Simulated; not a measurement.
# Carriers in SnO2

Aim: where do the bands of SnO2 have their extrema, how heavy are electrons and holes, and what Seebeck coefficient follows?

Program: an electronic-structure code. Level of theory: DFT PBEsol, scalar-relativistic, plane waves, PAW; PAW set soft_1. Results are calculated unless marked as measured.

**1. The structure**

The structure is cubic, space group Pa-3 (No. 205). Conventional cell: a = 5.175 Å, b = 5.175 Å, c = 5.175 Å, α = 90.00°, β = 90.00°, γ = 90.00°. Sn has 6 O at 2.11 Å nearest. Nearest to O lie 3 Sn at 2.11 Å. Farther neighbours and most contacts between anions are not listed.

**2. A first look on a coarse mesh**

A coarse mesh with broad smearing shows cheaply whether there is a gap and how far the cell is from rest. The later settings follow from it.

Contents of input.yaml:

```yaml
crystal:
  lattice:
    - [5.175256, 0.0, 0.0]
    - [0.0, 5.175256, 0.0]
    - [0.0, 0.0, 5.175256]
  atoms:
    - { symbol: Sn, position: [0.0, 0.5, 0.5] }
    - { symbol: Sn, position: [0.5, 0.5, 0.0] }
    - { symbol: Sn, position: [0.5, 0.0, 0.5] }
    - { symbol: Sn, position: [0.0, 0.0, 0.0] }
    - { symbol: O, position: [0.338902, 0.161098, 0.838902] }
    - { symbol: O, position: [0.161098, 0.838902, 0.338902] }
    - { symbol: O, position: [0.838902, 0.338902, 0.161098] }
    - { symbol: O, position: [0.661098, 0.661098, 0.661098] }
    - { symbol: O, position: [0.338902, 0.338902, 0.338902] }
    - { symbol: O, position: [0.161098, 0.661098, 0.838902] }
    - { symbol: O, position: [0.838902, 0.161098, 0.661098] }
    - { symbol: O, position: [0.661098, 0.838902, 0.161098] }
kpoints:
  mp_grid: { grid: [4, 4, 4] }
hamiltonian:
  xc: pbesol
  pseudopotentials: { kind: paw, paw: { folder: soft_1 }, xc_functional: pbe }
scf:
  occupations: { method: gaussian, width: 0.1 }
output:
  forces: true
  stress: true
  eigenvalues: true
basis:
  ecutwfc: 600.0
```

Command:

```sh
dft run input.yaml --threads 8 --pin off --max-ram 16384MiB --backend cpu --events-out ev --progress --plain --runs-dir out
```

Numbers of over 12 decimals in the logs are rounded to 6 here.

The log of the run:

```text
Engine: dft, aarch64-unknown-linux-gnu
Pseudopotentials: kind: paw
Pseudopotential: Sn, paw, valence charge 14, recommended cutoff 420 eV (normal), soft_1/Sn.paw
Pseudopotential: O, paw, valence charge 6, recommended cutoff 420 eV (normal), soft_1/O.paw
Functional definition: PBEsol
  exchange = pbesol_x
  correlation = pbesol_c
Crystal: 12 atoms, lattice volume = 138.610 Å³
Basis set: ecut = 600 eV, 4625 PW (Γ), exchange–correlation on 90×90×90 points (8 copies of the dense FFT grid, shifted against one another)
Bands: 64, of which v1, the nominal top of the filled ones, is band 52 counted from 1 (51 counted from 0)
Symmetry: 24 space group operations
Space group: Pa-3 (ITA 205), of the structure as read, at distance tolerance 5.2e-5 Å
k-points: 11 of 64
Non-local potential: Sn, projectors of the file, l = 0: 2, l = 1: 2, l = 2: 2, l = 3: 1
Non-local potential: O, projectors of the file, l = 0: 2, l = 1: 2, l = 2: 1
PAW form: soft (Blöchl's): semilocal exchange-correlation on the pseudo side does not see the compensation charge
PAW frozen core: Sn, regenerated for the run's functional, and the local potential with it (the file was generated under x = pbe(κ = 0.804, μ = 0.219515), c = pbe(β = 0.066725))
PAW frozen core: O, regenerated for the run's functional, and the local potential with it (the file was generated under x = pbe(κ = 0.804, μ = 0.219515), c = pbe(β = 0.066725))
PAW one-centre angular grid: Sn, 590 points (default); XC on 64 Gauss nodes
PAW one-centre angular grid: O, 110 points (default); XC on 64 Gauss nodes
Initial density: superposition of atomic densities (chi_scale 0.1, normalization cell, long waves kept (reshape's long-wave potential 0.00 eV rms))
Initial wavefunctions: pseudopotential atomic-orbital guess
Functional: x = pbesol(κ = 0.804, μ = 0.123457), c = pbesol(β = 0.046)
SCF iter   1: F=—  HF=-28286.303081 eV  |F-HF|=—  |Δ(HF+E_count)|=         —  Δρ=6.72e-2  dr2=4.21e0  ethr=3.10e-3  ⟨swp⟩=5.7  Hψ=2946  notcnv=0  defer=13
preconditioner: auto → Resta (q_TF=auto, 2.601 Å⁻¹)  ε∞=3.8  [insulator: Δε(μ)=0.793 eV  Ē_g=19.236 eV  σ=0.100 eV  W_gap=1.00  n_scr=32 (ndim 8)  ℏωp=32.2 eV  f_vac=0.000  D(μ)=0.00/eV (n_scr^D=0)  ε∞_Penn≈3.8]
SCF iter   2: F=—  HF=-28285.614387 eV  |F-HF|=—  |Δ(HF+E_count)|=   6.89e-1  Δρ=3.57e-2  dr2=1.22e0  ethr=3.10e-3  ⟨swp⟩=2.4  Hψ=1041  notcnv=0  defer=77
SCF iter   3: F=—  HF=-28285.395787 eV  |F-HF|=—  |Δ(HF+E_count)|=   2.19e-1  Δρ=4.60e-3  dr2=1.82e-2  ethr=1.17e-3  ⟨swp⟩=2.9  Hψ=1218  notcnv=0  defer=77
SCF iter   4: F=—  HF=-28285.399508 eV  |F-HF|=—  |Δ(HF+E_count)|=   3.72e-3  Δρ=8.87e-4  dr2=6.89e-4  ethr=1.75e-5  ⟨swp⟩=2.0  Hψ=1232  notcnv=0  defer=33
automatic band count: iteration 4 solves 60 bands in place of 64: the levels show a gap, and the empty bands left out lie too high to hold charge; the band table lists the bands solved (type scf.n_extra_bands for more)
SCF iter   5: F=—  HF=-28285.400109 eV  |F-HF|=—  |Δ(HF+E_count)|=   6.01e-4  Δρ=2.33e-4  dr2=4.84e-5  ethr=6.63e-7  ⟨swp⟩=2.1  Hψ=911  notcnv=0  defer=33
SCF iter   6: F=—  HF=-28285.400100 eV  |F-HF|=—  |Δ(HF+E_count)|=   8.68e-6  Δρ=4.06e-5  dr2=2.22e-6  ethr=4.65e-8  ⟨swp⟩=2.0  Hψ=902  notcnv=0  defer=33
SCF iter   7: F=-28285.400100 eV  HF=-28285.400100 eV  |F-HF|=1.19e-8  |Δ(HF+E_count)|=   4.85e-7  Δρ=6.03e-6  dr2=6.05e-8  ethr=9.62e-11  ⟨swp⟩=9.5  Hψ=3412  notcnv=0
SCF 1 converged in 7 iterations: F = -28285.400100 eV  dr2 = 6.05e-8
  greatest PAW one-centre occupation: 0.996 electrons in one spin orbital (limit 2), on the Sn atom at site 0 (counted from 0), in its partial waves of l = 2
SCF converged after 7 iterations
Free energy (F): -28285.400100 eV
Harris-Foulkes:  -28285.400100 eV  (|F-HF|=1.19e-8)
Internal energy: -28285.400092 eV  (E = F + TS)
E sigma→0 (E₀):  -28285.400096 eV
Entropy (-TS):   -0.000009 eV (-0.001 meV/atom)
Fermi energy:    10.217959 eV
--- Per-component energies (eV) ---
  E_band       = -165.191432
  E_kinetic    = 2020.475863
  E_local      = -5597.829728  (includes V_loc(G=0)·N_el)
  E_nonlocal   = 1009.890521
  E_hartree    = 2552.942905
  E_xc         = -1058.714581
  E_vxc        = -1041.753776  (∫ρ·V_xc dr)
  E_paw        = -18455.165977  (= ΣΔE_a)
  E_vpaw       = -1661.851213  (= ΣTr[D̂ρ^β])
  E_aug_tail   = 0.001643  (compensation charges beyond the density's cutoff)
  E_ewald      = -8758.422399
  E_core_change = 1.421661  (= ΣΔE_core)
  E_smearing   = -0.000009  (= −TS)
  E_closure    = 0.000000  (closes the sum)
  Σ components = -28285.400100   (vs F -28285.400100, Δ=0.00e0)
--- Forces (eV/Å), atoms counted from 1 ---
  atom   1  Sn     0.00000000     0.00000000    -0.00000000
  atom   2  Sn     0.00000000    -0.00000000    -0.00000000
  atom   3  Sn     0.00000000    -0.00000000     0.00000000
  atom   4  Sn     0.00000000    -0.00000000    -0.00000000
  atom   5  O     -0.01354293     0.01354293    -0.01354293
  atom   6  O      0.01354293    -0.01354293    -0.01354293
  atom   7  O     -0.01354293    -0.01354293     0.01354293
  atom   8  O      0.01354293     0.01354293     0.01354293
  atom   9  O     -0.01354293    -0.01354293    -0.01354293
  atom  10  O      0.01354293     0.01354293    -0.01354293
  atom  11  O     -0.01354293     0.01354293     0.01354293
  atom  12  O      0.01354293    -0.01354293     0.01354293
  max |Σ_I F_I| component: 1.56e-17 eV/Å
--- Stress (GPa, compression-positive) ---
       -7.287073      -0.000000       0.000000
       -0.000000      -7.287073       0.000000
        0.000000       0.000000      -7.287073
  P = ⅓ Tr σ = -7.2871 GPa (-72.871 kbar)
--- Band table (eV; the first three rows and the last of 11) ---
  k-point 0: bands = [... 48 lower, 9.6452, 9.8873, 9.8873, 9.8873, 10.4500, 15.6156, 15.6156, 15.6156, ... 4 higher]
  k-point 1: bands = [... 48 lower, 9.4015, 9.7915, 9.8320, 9.9227, 11.8205, 14.9044, 14.9213, 15.3022, ... 4 higher]
  k-point 2: bands = [... 48 lower, 9.4995, 9.4995, 9.9456, 9.9456, 13.5182, 13.5182, 14.7178, 14.7178, ... 4 higher]
  k-point 10: bands = [... 48 lower, 9.3256, 9.3256, 9.3256, 9.3256, 14.8748, 14.8748, 14.8748, 14.8748, ... 4 higher]
```

Wall time 2.6 s (8 threads of Arm Neoverse V1, shared host); peak memory 0.93 GiB.

A gap read on the k-mesh alone can miss the band edges.

Numbers from this step:

- free energy: -28285.4001 eV
- pressure: -7.287 GPa
- energy per atom: -2357.1167 eV
- volume per atom: 11.55 Å³/atom
- VBM k: 0, 0, -0.5
- CBM k: 0, 0, 0
- gap on the ground-state mesh: 0.5044 eV
- direct gap on the ground-state mesh: 0.5628 eV

The cell starts stretched (-7.3 GPa), and the mesh shows a gap of 0.50 eV.

**3. Relaxation**

Band edges move by tens of meV for each per cent of volume, so cell and ions are relaxed before anything is read from the bands.

input.yaml, as its differences from that of step 2:

```diff
@@ -19,3 +19,3 @@
 kpoints:
-  mp_grid: { grid: [4, 4, 4] }
+  mp_grid: { grid: [6, 6, 6] }
 hamiltonian:
@@ -24,3 +24,3 @@
 scf:
-  occupations: { method: gaussian, width: 0.1 }
+  occupations: { method: gaussian, width: 0.02 }
 output:
@@ -31 +31,6 @@
   ecutwfc: 600.0
+relax:
+  adjacent_minimum: "off"
+  f_tol: 0.005
+  max_steps: 80
+  cell: { stress_tol: 0.05 }
```

The log of the run:

```text
[...]
Crystal: 12 atoms, lattice volume = 138.610 Å³
Basis set: ecut = 600 eV, 4625 PW (Γ), exchange–correlation on 90×90×90 points (8 copies of the dense FFT grid, shifted against one another)
Bands: 64, of which v1, the nominal top of the filled ones, is band 52 counted from 1 (51 counted from 0)
Symmetry: 24 space group operations
[...]
k-points: 24 of 216
[...]
SCF iter   1: F=—  HF=-28286.305221 eV  |F-HF|=—  |Δ(HF+E_count)|=         —  Δρ=6.72e-2  dr2=4.22e0  ethr=3.10e-3  ⟨swp⟩=6.1  Hψ=6221  notcnv=0  defer=6
[...]
SCF iter   7: F=-28285.404755 eV  HF=-28285.404755 eV  |F-HF|=2.32e-8  |Δ(HF+E_count)|=   2.15e-7  Δρ=6.11e-6  dr2=6.22e-8  ethr=9.62e-11  ⟨swp⟩=12.5  Hψ=8169  notcnv=0
SCF 1 converged in 7 iterations: F = -28285.404755 eV  dr2 = 6.22e-8
[...]
relax step   1: F+E_penalty+E_count = -28285.40475521 eV  Δ(F+E_penalty+E_count) = +0.000e0 eV  max|allowed force component| = 1.402e-2 eV/Å  Δτ_max = 0.0000 Å  P = -7.263 GPa  Ω = 138.610 Å³  (7 SCF iters, dr2 threshold 1.00e-7 eV, accepted)
Crystal: 12 atoms, lattice volume = 133.446 Å³
Basis set: ecut = 600 eV, 4457 PW (Γ), exchange–correlation on 90×90×90 points (8 copies of the dense FFT grid, shifted against one another)
[...]
iter 1 solved again at ethr=5.23e-5 eV; its pass at ethr=3.10e-3 eV (dr2=5.44e-2 eV) is discarded
[...]
SCF iter   6: F=-28285.524136 eV  HF=-28285.524136 eV  |F-HF|=9.02e-9  |Δ(HF+E_count)|=   2.47e-8  Δρ=2.71e-6  dr2=1.18e-8  ethr=3.57e-10  ⟨swp⟩=4.7  Hψ=6206  notcnv=0
SCF 2 converged in 6 iterations: F = -28285.524136 eV  dr2 = 1.18e-8
[...]
relax step   2: F+E_penalty+E_count = -28285.52413593 eV  Δ(F+E_penalty+E_count) = -1.194e-1 eV  max|allowed force component| = 2.005e-3 eV/Å  Δτ_max = 0.0026 Å  P = +0.162 GPa  Ω = 133.446 Å³  energy of the carried Pulay correction = +5.718e-4 eV  (6 SCF iters, dr2 threshold 1.20e-6 eV, accepted)
Crystal: 12 atoms, lattice volume = 133.550 Å³
[...]
SCF iter   6: F=-28285.524184 eV  HF=-28285.524184 eV  |F-HF|=2.18e-11  |Δ(HF+E_count)|=  2.91e-11  Δρ=1.23e-7  dr2=1.29e-11  ethr=1.00e-12  ⟨swp⟩=1.8  Hψ=4652  notcnv=0
SCF 3 converged in 6 iterations: F = -28285.524184 eV  dr2 = 1.29e-11
relax step   3: F+E_penalty+E_count = -28285.52418388 eV  Δ(F+E_penalty+E_count) = -4.795e-5 eV  max|allowed force component| = 2.689e-4 eV/Å  Δτ_max = 0.0007 Å  P = -0.012 GPa  Ω = 133.550 Å³  energy of the carried Pulay correction = +5.601e-4 eV  (6 SCF iters, dr2 threshold 6.55e-8 eV, accepted)
[...]
SCF iter   8: F=-28285.523633 eV  HF=-28285.523633 eV  |F-HF|=1.82e-11  |Δ(HF+E_count)|=  1.46e-11  Δρ=1.31e-9  dr2=1.52e-15  ethr=1.00e-12  ⟨swp⟩=1.8  Hψ=3373  notcnv=0
SCF 4 converged in 8 iterations: F = -28285.523633 eV  dr2 = 1.52e-15
[...]
relax step   4: F+E_penalty+E_count = -28285.52363314 eV  Δ(F+E_penalty+E_count) = +5.507e-4 eV  max|allowed force component| = 2.728e-4 eV/Å  Δτ_max = 0.0000 Å  P = -0.013 GPa  Ω = 133.550 Å³  stress off target by 1.30e-2 GPa  SCF on the basis re-selected at this cell (its energy is not comparable with the rows above)  (8 SCF iters)
basis re-selected at this cell: Δ(F+E_penalty+E_count) = +5.507e-4 eV, ΔP = -0.001 GPa vs the last step (what re-selecting the basis moved, of the pressure what is left beyond the Pulay correction that the steps carried, after the strain that the cell walked since its last selection, with what the two solves' SCF thresholds leave and, on support functions, any second-order correction that the steps lacked; it is no m [...]
SCF converged after 8 iterations
Free energy (F): -28285.523633 eV
[...]
Internal energy: -28285.523633 eV  (E = F + TS)
E sigma→0 (E₀):  -28285.523633 eV
Fermi energy:    10.981158 eV
[...]
--- Forces (eV/Å), atoms counted from 1 ---
  atom   1  Sn     0.00000000    -0.00000000    -0.00000000
  atom   2  Sn     0.00000000    -0.00000000     0.00000000
  atom   3  Sn     0.00000000    -0.00000000     0.00000000
  atom   4  Sn    -0.00000000    -0.00000000     0.00000000
  atom   5  O      0.00027284    -0.00027284     0.00027284
  atom   6  O     -0.00027284     0.00027284     0.00027284
  atom   7  O      0.00027284     0.00027284    -0.00027284
  atom   8  O     -0.00027284    -0.00027284    -0.00027284
  atom   9  O      0.00027284     0.00027284     0.00027284
  atom  10  O     -0.00027284    -0.00027284     0.00027284
  atom  11  O      0.00027284    -0.00027284    -0.00027284
  atom  12  O     -0.00027284     0.00027284    -0.00027284
  max |Σ_I F_I| component: 4.61e-18 eV/Å
--- Stress (GPa, compression-positive) ---
       -0.013000       0.000000       0.000000
        0.000000      -0.013000       0.000000
        0.000000       0.000000      -0.013000
  P = ⅓ Tr σ = -0.0130 GPa (-0.130 kbar)
--- Band table (eV; the first three rows and the last of 24) ---
  k-point 0: bands = [... 48 lower, 10.2657, 10.4762, 10.4762, 10.4762, 11.4042, 16.6151, 16.6151, 16.6151, ... 8 higher]
  k-point 1: bands = [... 48 lower, 10.1450, 10.3554, 10.4389, 10.4963, 12.1726, 16.1677, 16.2484, 16.4631, ... 8 higher]
  k-point 2: bands = [... 48 lower, 9.9310, 10.2839, 10.4826, 10.5339, 13.3542, 15.4700, 15.6623, 16.0563, ... 8 higher]
  k-point 23: bands = [... 48 lower, 9.9015, 9.9015, 9.9015, 9.9015, 15.8649, 15.8649, 15.8649, 15.8649, ... 8 higher]
--- Relaxed structure (3 steps of the walk, 3 accepted, 1 SCFs on fresh bases) ---
  F+E_penalty+E_count = -28285.52363314 eV   max|allowed force component| = 2.728e-4 eV/Å   (the final SCF, on the basis selected at the relaxed cell)
  cell:  # Å, volume = 133.5500 Å³
    - [5.111496, 0, 0]
    - [0, 5.111496, 0.0]
    - [0, 0.0, 5.111496]
  atoms:
    - { symbol: Sn, position: [0, 0.5, 0.5] }
    - { symbol: Sn, position: [0.5, 0.5, 0] }
    - { symbol: Sn, position: [0.5, 0, 0.5] }
    - { symbol: Sn, position: [0, 0, 0] }
    - { symbol: O, position: [0.339268, 0.160732, 0.839268] }
    - { symbol: O, position: [0.160732, 0.839268, 0.339268] }
    - { symbol: O, position: [0.839268, 0.339268, 0.160732] }
    - { symbol: O, position: [0.660732, 0.660732, 0.660732] }
    - { symbol: O, position: [0.339268, 0.339268, 0.339268] }
    - { symbol: O, position: [0.160732, 0.660732, 0.839268] }
    - { symbol: O, position: [0.839268, 0.160732, 0.660732] }
    - { symbol: O, position: [0.660732, 0.839268, 0.160732] }
```

Elapsed: 17 s, on 8 threads; peak memory 1.1 GiB; 2 min of CPU time.

The steps of the relaxation:

| step | energy less that of the first step (eV) | largest force component (eV/Å) | pressure (GPa) | volume (Å³) |
| --- | --- | --- | --- | --- |
| 1 | 0.0000 | 0.0140 | -7.26 | 138.61 |
| 2 | -0.1194 | 0.0020 | 0.16 | 133.45 |
| 3 | -0.1194 | 0.0003 | -0.01 | 133.55 |
| 4* | -0.1189 | 0.0003 | -0.01 | 133.55 |

Relaxation steps marked * repeat the geometry before them on a plane-wave basis chosen anew for their cell, so energy and pressure can jump there.

The run keeps the 24 symmetry operations that it works with, so distortions that break them were not tested.

| conventional cell, symmetrised | before | after | change |
| --- | --- | --- | --- |
| a (Å) | 5.175 | 5.111 | -1.2 % |
| b (Å) | 5.175 | 5.111 | -1.2 % |
| c (Å) | 5.175 | 5.111 | -1.2 % |
| volume (Å³/atom) | 11.55 | 11.13 | -3.7 % |

Numbers from this step:

- free energy: -28285.5236 eV
- pressure: -0.01300 GPa
- energy per atom: -2357.1270 eV
- volume per atom: 11.13 Å³/atom
- VBM k: 0, 0.1667, 0.3333
- gap on the ground-state mesh: 0.8472 eV
- direct gap on the ground-state mesh: 0.9280 eV

The relaxation ends with a largest force component of 2.7e-4 eV/Å and a pressure of -0.01 GPa.

**4. Tight relaxation**

The runs that follow take small differences, which need a base closer to rest than an ordinary relaxation gives.

Contents of input.yaml:

```yaml
crystal:
  lattice:
    - [5.1114958006, 0.0, 0.0]
    - [0.0, 5.1114958006, 0.0]
    - [0.0, 0.0, 5.1114958006]
  atoms:
    - { symbol: Sn, position: [0.0, 0.5, 0.5] }
    - { symbol: Sn, position: [0.5, 0.5, 0.0] }
    - { symbol: Sn, position: [0.5, 0.0, 0.5] }
    - { symbol: Sn, position: [0.0, 0.0, 0.0] }
    - { symbol: O, position: [0.3392684717, 0.1607315283, 0.8392684717] }
    - { symbol: O, position: [0.1607315283, 0.8392684717, 0.3392684717] }
    - { symbol: O, position: [0.8392684717, 0.3392684717, 0.1607315283] }
    - { symbol: O, position: [0.6607315283, 0.6607315283, 0.6607315283] }
    - { symbol: O, position: [0.3392684717, 0.3392684717, 0.3392684717] }
    - { symbol: O, position: [0.1607315283, 0.6607315283, 0.8392684717] }
    - { symbol: O, position: [0.8392684717, 0.1607315283, 0.6607315283] }
    - { symbol: O, position: [0.6607315283, 0.8392684717, 0.1607315283] }
kpoints:
  mp_grid: { grid: [6, 6, 6] }
hamiltonian:
  xc: pbesol
  pseudopotentials: { kind: paw, paw: { folder: soft_1 }, xc_functional: pbe }
scf:
  occupations: { method: fixed }
output:
  forces: true
  stress: true
  eigenvalues: true
basis:
  ecutwfc: 600.0
relax:
  adjacent_minimum: "off"
  f_tol: 0.001
  max_steps: 60
  cell: { stress_tol: 0.01 }
```

The log of the run:

```text
[...]
Crystal: 12 atoms, lattice volume = 133.550 Å³
Basis set: ecut = 600 eV, 4457 PW (Γ), exchange–correlation on 90×90×90 points (8 copies of the dense FFT grid, shifted against one another)
Bands: 64, of which v1, the nominal top of the filled ones, is band 52 counted from 1 (51 counted from 0)
Symmetry: 24 space group operations
[...]
k-points: 24 of 216
[...]
- { symbol: O, position: [0.339284, 0.160716, 0.839284] }
    - { symbol: O, position: [0.160716, 0.839284, 0.339284] }
    - { symbol: O, position: [0.839284, 0.339284, 0.160716] }
    - { symbol: O, position: [0.660716, 0.660716, 0.660716] }
    - { symbol: O, position: [0.339284, 0.339284, 0.339284] }
    - { symbol: O, position: [0.160716, 0.660716, 0.839284] }
    - { symbol: O, position: [0.839284, 0.160716, 0.660716] }
    - { symbol: O, position: [0.660716, 0.839284, 0.160716] }
[key lines of the parts left out:]
SCF converged after 7 iterations
Free energy (F): -28285.523631 eV
Fermi energy:    10.558150 eV
P = ⅓ Tr σ = -0.0002 GPa (-0.002 kbar)
```

The job ended after 13 s (8 threads; peak memory 1 GiB).

Little changed from the start: no atom moved by 0.005 Å and no cell edge by 0.1 %.

This step gave:

- pressure: -2.32e-4 GPa
- gap on the ground-state mesh: 0.8478 eV
- direct gap on the ground-state mesh: 0.9286 eV

(Part 1 of 3 ends here.)

[Launcher and loader lines and one remark on files are left out of these logs.]

[Logs are printed without paths, hosts, clocks, repeated set-up lines and the standing remarks that a program may print on its own settings, such as how far it seeks lower states.]

[Hosts, paths, dates, database ids (printed as entryN), source tags and the programs' standing remarks are cut or masked in the printed files.]
